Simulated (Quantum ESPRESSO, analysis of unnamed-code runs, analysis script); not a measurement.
# How much does a low cutoff cost F_O in SnO2 (P4_2/mnm)? (Quantum ESPRESSO)

Aim: the levels and formation energies of F_O in SnO2 (P4_2/mnm), first at a low plane-wave cutoff, which gives cheap structures, then at a higher one. The model is a cell of 72 host atoms with 1 O taken out and 1 F put in.

Program: Quantum ESPRESSO 7.5. Level of theory: two cutoffs on one cell. Results are calculated unless marked as measured.

## (1) The starting structure

The cell holds 72 atoms: 24 Sn, 47 O and 1 F. Its edges and angles: a = 9.545 Å, b = 9.545 Å, c = 9.642 Å, α = 90.0°, β = 90.0°, γ = 90.0°. It derives from SnO2 (space group P4_2/mnm). Nearest the centre at fractional (0.403, 0.597, 0.500): F28 at 0.00 Å, Sn25 at 2.07 Å, Sn62 at 2.07 Å, Sn68 at 2.07 Å, O45 at 2.61 Å, O29 at 2.93 Å, O65 at 2.93 Å, O12 at 2.93 Å.

Structure file:

```xyz
72
Lattice="9.5451 0.0000 0.0000 0.0000 9.5451 0.0000 0.0000 0.0000 9.6416" Properties=species:S:1:pos:R:3 pbc="T T T"
Sn    2.3863    2.3863    1.6069
Sn    0.0000    0.0000    0.0000
O     0.9244    3.8481    1.6069
O     3.8481    0.9244    1.6069
O     1.4618    1.4618    0.0000
O     3.3107    3.3107    0.0000
Sn    2.3863    2.3863    4.8208
Sn    0.0000    0.0000    3.2139
O     0.9244    3.8481    4.8208
O     3.8481    0.9244    4.8208
O     1.4618    1.4618    3.2139
O     3.3107    3.3107    3.2139
Sn    2.3863    2.3863    8.0347
Sn    0.0000    0.0000    6.4278
O     0.9244    3.8481    8.0347
O     3.8481    0.9244    8.0347
O     1.4618    1.4618    6.4278
O     3.3107    3.3107    6.4278
Sn    2.3863    7.1588    1.6069
Sn    0.0000    4.7726    0.0000
O     0.9244    8.6207    1.6069
O     3.8481    5.6970    1.6069
O     1.4618    6.2344    0.0000
O     3.3107    8.0833    0.0000
Sn    2.3863    7.1588    4.8208
Sn    0.0000    4.7726    3.2139
O     0.9244    8.6207    4.8208
F     3.8481    5.6970    4.8208
O     1.4618    6.2344    3.2139
O     3.3107    8.0833    3.2139
Sn    2.3863    7.1588    8.0347
Sn    0.0000    4.7726    6.4278
O     0.9244    8.6207    8.0347
O     3.8481    5.6970    8.0347
O     1.4618    6.2344    6.4278
O     3.3107    8.0833    6.4278
Sn    7.1588    2.3863    1.6069
Sn    4.7726    0.0000    0.0000
O     5.6970    3.8481    1.6069
O     8.6207    0.9244    1.6069
O     6.2344    1.4618    0.0000
O     8.0833    3.3107    0.0000
Sn    7.1588    2.3863    4.8208
Sn    4.7726    0.0000    3.2139
O     5.6970    3.8481    4.8208
O     8.6207    0.9244    4.8208
O     6.2344    1.4618    3.2139
O     8.0833    3.3107    3.2139
Sn    7.1588    2.3863    8.0347
Sn    4.7726    0.0000    6.4278
O     5.6970    3.8481    8.0347
O     8.6207    0.9244    8.0347
O     6.2344    1.4618    6.4278
O     8.0833    3.3107    6.4278
Sn    7.1588    7.1588    1.6069
Sn    4.7726    4.7726    0.0000
O     5.6970    8.6207    1.6069
O     8.6207    5.6970    1.6069
O     6.2344    6.2344    0.0000
O     8.0833    8.0833    0.0000
Sn    7.1588    7.1588    4.8208
Sn    4.7726    4.7726    3.2139
O     5.6970    8.6207    4.8208
O     8.6207    5.6970    4.8208
O     6.2344    6.2344    3.2139
O     8.0833    8.0833    3.2139
Sn    7.1588    7.1588    8.0347
Sn    4.7726    4.7726    6.4278
O     5.6970    8.6207    8.0347
O     8.6207    5.6970    8.0347
O     6.2344    6.2344    6.4278
O     8.0833    8.0833    6.4278
```

Screening for the image-charge correction: ε∞ = (4.58, 4.58, 4.84) along x, y and z, ε0 = (13.34, 13.34, 10.15) along x, y and z, from a response run on this crystal (DFPT, PBEsol, ph.x of Quantum ESPRESSO) at that run's own cell.

The cell's shortest repeat is 9.5 Å.

## (2) The charge states at 27 Ry

Each charge needs its own total energy at its own relaxed structure. The first state starts from small random displacements of the atoms near the defect, and the others from the structure of a charge already relaxed. A uniform background keeps charged cells neutral.

Method: Quantum ESPRESSO plane-wave DFT, PBEsol, GBRV 1.5 PBEsol potentials. One state in full; the table below says how the others differ.

Input file pw.in:

```
&CONTROL
  calculation = 'relax'
  prefix = 'pwscf'
  outdir = './tmp'
  pseudo_dir = './pseudo'
  tprnfor = .true.
  disk_io = 'low'
  nstep = 70
  forc_conv_thr = 0.0019
  etot_conv_thr = 0.0001
/
&SYSTEM
  ibrav = 0
  nat = 72
  ntyp = 3
  ecutwfc = 27
  ecutrho = 216
  nbnd = 317
  occupations = 'fixed'
  tot_charge = -1
  nosym = .true.
/
&ELECTRONS
  conv_thr = 7d-08
  electron_maxstep = 100
  mixing_beta = 0.5
/
&IONS
  ion_dynamics = 'bfgs'
/
ATOMIC_SPECIES
Sn   118.7100 sn_pbesol_v1.4.uspp.F.UPF
O     15.9990 o_pbesol_v1.2.uspp.F.UPF
F     18.9984 f_pbesol_v1.4.uspp.F.UPF
CELL_PARAMETERS angstrom
   9.5451098354    0.0000000000    0.0000000000
   0.0000000000    9.5451098354    0.0000000000
   0.0000000000    0.0000000000    9.6416253867
ATOMIC_POSITIONS crystal
Sn     0.2500000000    0.2500000000    0.1666666666
Sn     0.0000000000    0.0000000000    0.0000000000
[... 15 atom lines left out ...]
O      0.3519669032    0.3475278523    0.6657885528
[... 6 atom lines left out ...]
Sn     0.2472987140    0.7515196859    0.4958193317
[... 2 atom lines left out ...]
F      0.4033948384    0.5959841559    0.5051089643
O      0.1570751576    0.6544959361    0.3364998976
O      0.3418282789    0.8482809015    0.3337546088
[... 4 atom lines left out ...]
O      0.1538929592    0.6579683104    0.6647670803
O      0.3438981102    0.8469597301    0.6623834116
[... 8 atom lines left out ...]
O      0.5965802696    0.3979240080    0.4997859756
[... 16 atom lines left out ...]
Sn     0.4994304767    0.5042150457    0.3363602836
[... 2 atom lines left out ...]
O      0.6486324190    0.6547552506    0.3312452094
[... 2 atom lines left out ...]
Sn     0.5030340060    0.4979306419    0.6703645384
[... 2 atom lines left out ...]
O      0.6510189897    0.6576287041    0.6649971451
O      0.8468490782    0.8468490782    0.6666666667
K_POINTS crystal
1
0.25 0.25 0.25 1.0
```

Input file pp_potential.in:

```
&INPUTPP
  prefix = 'pwscf'
  outdir = './tmp'
  filplot = 'potential.dat'
  plot_num = 11
/
&PLOT
  nfile = 1
  filepp(1) = 'potential.dat'
  iflag = 3
  output_format = 6
  fileout = 'potential.cube'
/
```

The run is started by

```console
OMP_NUM_THREADS=1 mpirun -n 4 pw.x -in pw.in > pw.out
OMP_NUM_THREADS=1 mpirun -n 4 pp.x -in pp_potential.in > pp_potential.out
```

What it wrote:

```text
[shortened: banners, details of potentials and solvers, and blank lines are left out]
     one sub-group per band group will be used
     scalapack distributed-memory algorithm (size of sub-group:  2*  2 procs)
     bravais-lattice index     =            0
     lattice parameter (alat)  =      18.0376  a.u.
     unit-cell volume          =    5928.0071 (a.u.)^3
     number of atoms/cell      =           72
     number of atomic types    =            3
     number of electrons       =       626.00
     number of Kohn-Sham states=          317
     kinetic-energy cutoff     =      27.0000  Ry
     charge density cutoff     =     216.0000  Ry
     scf convergence threshold =      7.0E-08
     mixing beta               =       0.5000
     number of iterations used =            8  plain     mixing
     energy convergence thresh.=      1.0E-04
     force convergence thresh. =      1.9E-03
     Exchange-correlation= SLA  PW   PSX  PSC
                           (   1   4  10   8   0   0   0)
[...]
total energy              =   -5375.52994646 Ry
     estimated scf accuracy    <          1.6E-09 Ry
     iteration #  8     ecut=    27.00 Ry     beta= 0.50
[...]
k = 0.2500 0.2500 0.2475 ( 14064 PWs)   bands (ev):
   -14.8012 -11.8662 -11.7651 -11.7303 -11.7129 -11.6939 -11.6624 -11.6430
[...]
highest occupied, lowest unoccupied level (ev):    11.0375   12.4670
!    total energy              =   -5375.52994646 Ry
     estimated scf accuracy    <          1.2E-10 Ry
[...]
convergence has been achieved in   8 iterations
     Forces acting on atoms (cartesian axes, Ry/au):
     atom    1 type  1   force =     0.00008355   -0.00008653    0.00032810
[...]
Total force =     0.005300     Total SCF correction =     0.000051
[...]
bfgs converged in  11 scf cycles and  10 bfgs steps
[...]
End of BFGS Geometry Optimization
     Final energy             =   -5375.5299464571 Ry
[...]
ATOMIC_POSITIONS (crystal)
Sn               0.2494839845        0.2506699038        0.1663723056
[...]
JOB DONE.
```

Run time: 19 min. Hardware: 4 MPI ranks of Arm Neoverse V2, shared host; peak memory 2.1 GiB.

The runs, on 4 MPI ranks of Arm Neoverse V2, shared host:

```
charge  moment held (μB)                k-points  occupations    outcome  force calls  largest force component (eV/Å)     time
    −1           no spin  one point at (¼, ¼, ¼)        fixed  converged           11                           0.038   19 min
    +1           no spin  one point at (¼, ¼, ¼)        fixed  converged            4                           0.022  5.8 min
     0                 1  one point at (¼, ¼, ¼)        fixed  converged            4                           0.017   12 min
```

## (3) The charge states at 40 Ry

Each charge needs its own total energy at its own relaxed structure. These runs start from structures relaxed at a lower cutoff in the same cell. A uniform background keeps charged cells neutral.

Method: Quantum ESPRESSO plane-wave DFT, PBEsol, GBRV 1.5 PBEsol potentials. One state in full; the table below says how the others differ.

Input file pw.in:

```
&CONTROL
  calculation = 'relax'
  prefix = 'pwscf'
  outdir = './tmp'
  pseudo_dir = './pseudo'
  tprnfor = .true.
  disk_io = 'low'
  nstep = 70
  forc_conv_thr = 0.00097
  etot_conv_thr = 0.0001
/
&SYSTEM
  ibrav = 0
  nat = 72
  ntyp = 3
  ecutwfc = 40
  ecutrho = 324
  nbnd = 317
  occupations = 'fixed'
  tot_charge = -1
  nosym = .true.
/
&ELECTRONS
  conv_thr = 7d-08
  electron_maxstep = 100
  mixing_beta = 0.5
/
&IONS
  ion_dynamics = 'bfgs'
/
ATOMIC_SPECIES
Sn   118.7100 sn_pbesol_v1.4.uspp.F.UPF
O     15.9990 o_pbesol_v1.2.uspp.F.UPF
F     18.9984 f_pbesol_v1.4.uspp.F.UPF
CELL_PARAMETERS angstrom
   9.5451098352    0.0000000000    0.0000000000
   0.0000000000    9.5451098352    0.0000000000
   0.0000000000    0.0000000000    9.6416253861
ATOMIC_POSITIONS crystal
Sn     0.2494839845    0.2506699038    0.1663723056
Sn     0.0025401242   -0.0026132307   -0.0002115346
[... 9 atom lines left out ...]
O      0.3467539857    0.3510299321    0.3347238770
[... 5 atom lines left out ...]
O      0.3476206080    0.3500443026    0.6655760223
[... 6 atom lines left out ...]
Sn     0.2393333985    0.7606315342    0.4997646173
[... 2 atom lines left out ...]
F      0.4009755243    0.5988698671    0.5000089531
O      0.1550043166    0.6518421067    0.3354058371
O      0.3475867731    0.8456570411    0.3358915011
[... 4 atom lines left out ...]
O      0.1542190446    0.6524422731    0.6636129143
[... 9 atom lines left out ...]
O      0.5950785015    0.4051515936    0.4997204940
[... 16 atom lines left out ...]
Sn     0.5077952019    0.4923007543    0.3258190198
[... 2 atom lines left out ...]
O      0.6493951553    0.6530893318    0.3342234387
[... 2 atom lines left out ...]
Sn     0.5083318462    0.4917732944    0.6738749959
[... 2 atom lines left out ...]
O      0.6498277279    0.6527003042    0.6648494845
O      0.8465103116    0.8476138238    0.6669480035
K_POINTS crystal
1
0.25 0.25 0.25 1.0
```

pp_potential.in is that of step 2.

What it wrote:

```text
[shortened: banners, details of potentials and solvers, and blank lines are left out]
[banner, memory and clock lines left out]
     one sub-group per band group will be used
     bravais-lattice index     =            0
     lattice parameter (alat)  =      18.0376  a.u.
     unit-cell volume          =    5928.0071 (a.u.)^3
     number of atoms/cell      =           72
     number of atomic types    =            3
     number of electrons       =       626.00
     number of Kohn-Sham states=          317
     kinetic-energy cutoff     =      40.0000  Ry
     charge density cutoff     =     324.0000  Ry
     scf convergence threshold =      7.0E-08
     mixing beta               =       0.5000
     number of iterations used =            8  plain     mixing
     energy convergence thresh.=      1.0E-04
     force convergence thresh. =      9.7E-04
     Exchange-correlation= SLA  PW   PSX  PSC
                           (   1   4  10   8   0   0   0)
     nstep                     =           70
[...]
energy             new  =   -5378.2949461758 Ry
     new trust radius        =       0.0018016918 bohr
[...]
ATOMIC_POSITIONS (crystal)
Sn               0.2494829025        0.2506644327        0.1663870253
[...]
Self-consistent Calculation
[...]
k = 0.2500 0.2500 0.2475 ( 25318 PWs)   bands (ev):
   -14.7143 -11.9331 -11.8335 -11.8039 -11.7845 -11.7649 -11.7312 -11.7157
[...]
highest occupied, lowest unoccupied level (ev):    11.0732   12.4878
!    total energy              =   -5378.29501632 Ry
[...]
convergence has been achieved in   6 iterations
     Forces acting on atoms (cartesian axes, Ry/au):
     atom    1 type  1   force =    -0.00006370   -0.00009762    0.00003516
[...]
Total force =     0.003493     Total SCF correction =     0.000106
[...]
bfgs converged in   3 scf cycles and   2 bfgs steps
[...]
End of BFGS Geometry Optimization
     Final energy             =   -5378.2950163241 Ry
[...]
ATOMIC_POSITIONS (crystal)
Sn               0.2494856649        0.2506577385        0.1664005869
```

It took 7.7 min on 4 MPI ranks; peak memory 3.2 GiB; 31 min of CPU time.

The runs, on 4 MPI ranks of Arm Neoverse V2, shared host:

```
charge  moment held (μB)                k-points  occupations    outcome  force calls  largest force component (eV/Å)     time
    −1           no spin  one point at (¼, ¼, ¼)        fixed  converged            3                           0.019  7.7 min
    +1           no spin  one point at (¼, ¼, ¼)        fixed  converged            2                           0.023  5.5 min
     0                 1  one point at (¼, ¼, ¼)        fixed  converged            2                           0.021   12 min
```

## (4) Corrections

A charged cell interacts with its periodic copies and the background. The energy of a point charge, screened by the host's static dielectric constant, removes the leading part. The potential at far atoms (Gaussian weight of 0.7 Å), less the host's and less the model's, gives a shift, which enters times the charge. Each cutoff has its own host run, band edges and elemental references.

The cutoff of 27 Ry, by state, in eV:

```
charge  moment (μB)  energy over the host, electrons at the valence top  point-charge term  shift at far sites  its spread  correction
    −1            0                                            -219.412              0.174               0.115       0.068       0.059
    +1            0                                            -223.314              0.174              -0.031       0.066       0.143
     0            1                                            -221.373              0.000               0.041       0.065       0.000
```

The cutoff of 40 Ry, by state, in eV:

```
charge  moment (μB)  energy over the host, electrons at the valence top  point-charge term  shift at far sites  its spread  correction
    −1            0                                            -219.570              0.174               0.113       0.069       0.061
    +1            0                                            -223.521              0.174              -0.031       0.066       0.143
     0            1                                            -221.555              0.000               0.041       0.065       0.000
```

## (5) Side by side

Gap and levels in eV, each from its own valence top; in brackets without the correction:

| cutoff | gap | (+1/0) | (0/−1) |
| --- | --- | --- | --- |
| 27 Ry | 0.871 | 1.798 (1.941) | 2.019 (1.960) |
| 40 Ry | 0.905 | 1.823 (1.967) | 2.045 (1.985) |

Formation energies in eV, Fermi level at the valence top, the exchanged atoms taken from or given to their elements:

| charge | 27 Ry | 40 Ry | difference |
| --- | --- | --- | --- |
| +1 | -1.934 | -1.940 | -0.006 |
| 0 | -0.136 | -0.117 | 0.019 |
| −1 | 1.884 | 1.928 | 0.044 |

## (6) Summary of results

```yaml
difference_in_the_gap: 0.034 eV
largest_difference_in_a_level: 0.026 eV
largest_difference_in_a_formation_energy: 0.044 eV
```

What this shows: The corrected levels differ by at most 0.026 eV, at (0/−1), the gaps by 0.034 eV and the formation energies by 0.044 eV. The cutoff of 27 Ry gives no stable level inside the gap between charges −1 and +1 (the lowest state changes at (+1/0) 1.80 and (0/−1) 2.02 eV), in a gap of 0.87 eV. The cutoff of 40 Ry gives no stable level inside the gap between charges −1 and +1 (the lowest state changes at (+1/0) 1.82 and (0/−1) 2.05 eV), in a gap of 0.90 eV. From the first structures the second relaxations gained under 0.001 eV. The remarks that follow take the numbers of the cutoff of 40 Ry. Of the steps between neighbouring charges, (+1/0) (1.82 eV) and (0/−1) (2.05 eV) lie outside the gap. Where such a step puts a carrier into a host band, it costs more at these k-points than at the band edge (no band-filling term is applied), and its value means little; where the carrier stays bound, the too small gap or a large relaxation puts the step outside. At charge −1 and 0 the highest filled level, taken at these k-points, reaches the height of the host's conduction bottom or passes it, so a bound state there is at best a resonance with the band. Under O-rich conditions the lowest formation energy of the charges run is negative for Fermi levels from 0.00 to 0.90 eV. Under Sn-rich conditions the lowest formation energy of the charges run is negative for Fermi levels from 0.00 to 0.90 eV. The foreign element is taken from its own standard phase; compounds that it forms with the host's elements would lower its chemical potential, for oxides and fluorides by several eV, and raise these energies as much, so the negative values may come from the reference alone. The elemental reference is the F2 molecule and O2 molecule, taken at 0 K, with no correction of the binding and no zero-point energy. Core time for the states listed: 2.5 h with the cutoff of 27 Ry, the first from displaced ideal sites and the others chained to it, 1.7 h with the cutoff of 40 Ry from relaxed ones, on shared hosts. Two cutoffs alone don't show that the higher one is converged. What this leaves open: one k-point off the zone centre stands for the whole zone; PBEsol makes the gap too small and tends to spread out bound carriers; spin–orbit coupling, which can matter with heavy atoms, is left out.

[Logs are printed without paths, hosts, clocks, repeated set-up lines and the standing remarks that a program may print on its own settings, such as how far it seeks lower states.]

[Hosts, paths, dates, database ids (printed as entryN), source tags and the programs' standing remarks are cut or masked in the printed files.]

[Where a table of states has a column of steps, it counts the stored structures, which are thinned; the runs took as many ionic steps or more.]

[For some hosts the program warned that the k-mesh of the response run may be too coarse for force constants and the static dielectric constant; such warnings are not shown here.]
